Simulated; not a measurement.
**GaFe3N: which magnetic order is lowest**

Wanted: the moments of GaFe3N and the energy of each order that was tried.

Calculated with an electronic-structure code; PBEsol; plane-wave spin-polarised DFT, collinear, default PAW files, self-consistent single point.

This is a report of a sequence of runs, with most program output left out.

## 1. Set-up

The structure is cubic, space group Pm-3m (No. 221). Conventional cell: a = 3.729 Å, b = 3.729 Å, c = 3.729 Å, α = 90.00°, β = 90.00°, γ = 90.00°. Nearest to Ga lie 12 Fe at 2.64 Å. Fe has 2 N at 1.86 Å nearest. Nearest to N lie 6 Fe at 1.86 Å. Farther neighbours and most contacts between anions are not listed.

## 2. Run 1 (ferro +++)

The first start has every moment pointing the same way.

File input.yaml:

```yaml
crystal:
  lattice:
    - [3.728742, 0.0, 0.0]
    - [0.0, 3.728742, 0.0]
    - [0.0, 0.0, 3.728742]
  atoms:
    - { symbol: Ga, position: [0.5, 0.5, 0.5] }
    - { symbol: Fe, position: [0.5, 0.0, 0.0], spin: 2.8 }
    - { symbol: Fe, position: [0.0, 0.5, 0.0], spin: 2.8 }
    - { symbol: Fe, position: [0.0, 0.0, 0.5], spin: 2.8 }
    - { symbol: "N", position: [0.0, 0.0, 0.0] }
magnetization:
  spin_polarized: true
kpoints:
  mp_grid: { grid: [10, 10, 10] }
hamiltonian:
  xc: pbesol
scf:
  occupations: { method: fermi_dirac, width: 0.15 }
  lower_state_search: "off"
checkpoint:
  write: ground.run
  compress: false
  write_wavefunctions: false
  write_every: 100000
```

The run is started by

```sh
dft run input.yaml --threads 4 --pin off --max-ram 8192MiB --backend cpu --events-out ev --progress --plain --runs-dir out
```

The job ended after 8.2 s (4 threads of Arm Neoverse V2, shared host; peak memory 0.49 GiB).

Site moment by atom:

| atom | site moment (μB) |
| --- | --- |
| Ga1 | -0.07 |
| Fe2 | 1.01 |
| Fe3 | 1.01 |
| Fe4 | 1.01 |
| N5 | -0.02 |

The run ends ferromagnetic, with moments up to 1.01 μB.

## 3. Run 2 (ferri ++−)

Opposed moments come next; the k mesh has the same density, so that energies compare.

Edit input.yaml of step 2 so:

```diff
@@ -9,3 +9,3 @@
     - { symbol: Fe, position: [0.0, 0.5, 0.0], spin: 2.8 }
-    - { symbol: Fe, position: [0.0, 0.0, 0.5], spin: 2.8 }
+    - { symbol: Fe, position: [0.0, 0.0, 0.5], spin: -2.8 }
     - { symbol: "N", position: [0.0, 0.0, 0.0] }
```

Elapsed: 2 min, on 4 threads; peak memory 2.1 GiB.

Site moment by atom:

| atom | site moment (μB) |
| --- | --- |
| Ga1 | -0.07 |
| Fe2 | 1.01 |
| Fe3 | 1.01 |
| Fe4 | 1.01 |
| N5 | -0.02 |

The run ends ferromagnetic, with moments up to 1.01 μB; some typed moments turned over.

## 4. Order 3, typed as antiferro q=(0,0,1/2) +−−++−

Wavevectors q are in fractions of the reciprocal vectors of the first cell as typed.

This order needs a doubled cell of 10 atoms.

input.yaml, the sections that differ from step 3:

```yaml
crystal:
  lattice:
    - [3.728742, 0.0, 0.0]
    - [0.0, 3.728742, 0.0]
    - [0.0, 0.0, 7.457484]
  atoms:
    - { symbol: Ga, position: [0.5, 0.5, 0.25] }
    - { symbol: Ga, position: [0.5, 0.5, 0.75] }
    - { symbol: Fe, position: [0.5, 0.0, 0.0], spin: 2.8 }
    - { symbol: Fe, position: [0.5, 0.0, 0.5], spin: -2.8 }
    - { symbol: Fe, position: [0.0, 0.5, 0.0], spin: -2.8 }
    - { symbol: Fe, position: [0.0, 0.5, 0.5], spin: 2.8 }
    - { symbol: Fe, position: [0.0, 0.0, 0.25], spin: 2.8 }
    - { symbol: Fe, position: [0.0, 0.0, 0.75], spin: -2.8 }
    - { symbol: "N", position: [0.0, 0.0, 0.0] }
    - { symbol: "N", position: [0.0, 0.0, 0.5] }
kpoints:
  mp_grid: { grid: [10, 10, 5] }
# magnetization, hamiltonian, scf, checkpoint: as in step 3
```

It took 45 s on 4 threads; peak memory 0.96 GiB; 3 min of CPU time.

Site moment by atom:

| atom | site moment (μB) |
| --- | --- |
| Ga1 | -0.02 |
| Ga2 | 0.02 |
| Fe3 | 0.47 |
| Fe4 | -0.47 |
| Fe5 | -0.47 |
| Fe6 | 0.47 |
| Fe7 | 1.07 |
| Fe8 | -1.07 |
| N9 | 0.00 |
| N10 | 0.00 |

The run ends antiferromagnetic, with moments up to 1.07 μB, 0.824 meV an atom above the first run in free energy.

## 5. Order 4, typed as antiferro q=(0,0,1/2) +−+−+−

The density is converged from the given moments; the state reached depends on that start.

The cell is doubled to 10 atoms to hold this order.

Edit input.yaml of step 4 so:

```diff
@@ -10,4 +10,4 @@
     - { symbol: Fe, position: [0.5, 0.0, 0.5], spin: -2.8 }
-    - { symbol: Fe, position: [0.0, 0.5, 0.0], spin: -2.8 }
-    - { symbol: Fe, position: [0.0, 0.5, 0.5], spin: 2.8 }
+    - { symbol: Fe, position: [0.0, 0.5, 0.0], spin: 2.8 }
+    - { symbol: Fe, position: [0.0, 0.5, 0.5], spin: -2.8 }
     - { symbol: Fe, position: [0.0, 0.0, 0.25], spin: 2.8 }
```

Wall time 43 s (4 threads); peak memory 0.96 GiB; 2.8 min of CPU time.

The run ends antiferromagnetic, with moments up to 0.961 μB, 0.474 meV an atom below the first run in free energy.

## 6. The states side by side

Lowest of the starts tried; no proof of the ground state; «order kept» is no where a typed moment turned over or fell under 0.15 μB. Ranking, by row:

| typed order | final state | order kept | energy over the lowest (meV an atom) | energy (meV a magnetic atom) | largest moment (μB) | net moment (μB a cell) | atoms |
| --- | --- | --- | --- | --- | --- | --- | --- |
| antiferro q=(0,0,1/2) +-+-+- | antiferromagnetic | yes | 0 | 0 | 0.961 | 0 | 10 |
| ferro +++ | ferromagnetic | yes | 0.474 | 0.791 | 1.01 | 3.161 | 5 |
| ferri ++- | ferromagnetic | no | 0.474 | 0.791 | 1.01 | 3.16 | 5 |
| antiferro q=(0,0,1/2) +--++- | antiferromagnetic | yes | 1.299 | 2.164 | 1.07 | 0 | 10 |

## 7. What came out

```json
{
  "lowest state found": "antiferromagnetic (typed antiferro q=(0,0,1/2) +−+−+−)",
  "largest site moment in that state": "0.961 μB",
  "net moment a cell in that state": "0 μB",
  "next state": "ferromagnetic, 0.791 meV a magnetic atom higher"
}
```

In words: Of the runs that finished, the antiferromagnetic state from the start «antiferro q=(0,0,1/2) +−+−+−» lies lowest, with moments up to 0.961 μB, 0.79 meV a magnetic atom below the next, a ferromagnetic state. The two lowest states lie so close that the mesh, the functional or spin–orbit coupling could swap them. 1 of 4 starts lost or turned typed moments, so their energies belong to the state reached, not the one typed. These are free energies at a smearing of 0.15 eV.

To bear in mind: Only free energies at a smearing of 0.15 eV are compared; with states at the Fermi level the differences shift at zero width. Only the starts of this study were tried, which is no proof of the ground state: further patterns and wavevectors are not in the ranking. The cell is a computed entry of a database, at its computed volume; whether it is the phase that this substance takes at low temperature was not checked, so the results belong to this structure alone. The program's own search for lower states was off in the run that this rests on.

[Logs and program files are shortened in this print: banners, set-up blocks, solver, clock and traceback lines can be left out without a mark of their own.]

[Logs are printed without paths, hosts, clocks, repeated set-up lines and the standing remarks that a program may print on its own settings, such as how far it seeks lower states.]

[Hosts, paths, dates, database ids (printed as entryN), source tags and the programs' standing remarks are cut or masked in the printed files.]

[Where a cell is said to come from a database of computed structures, the database is the Materials Project.]
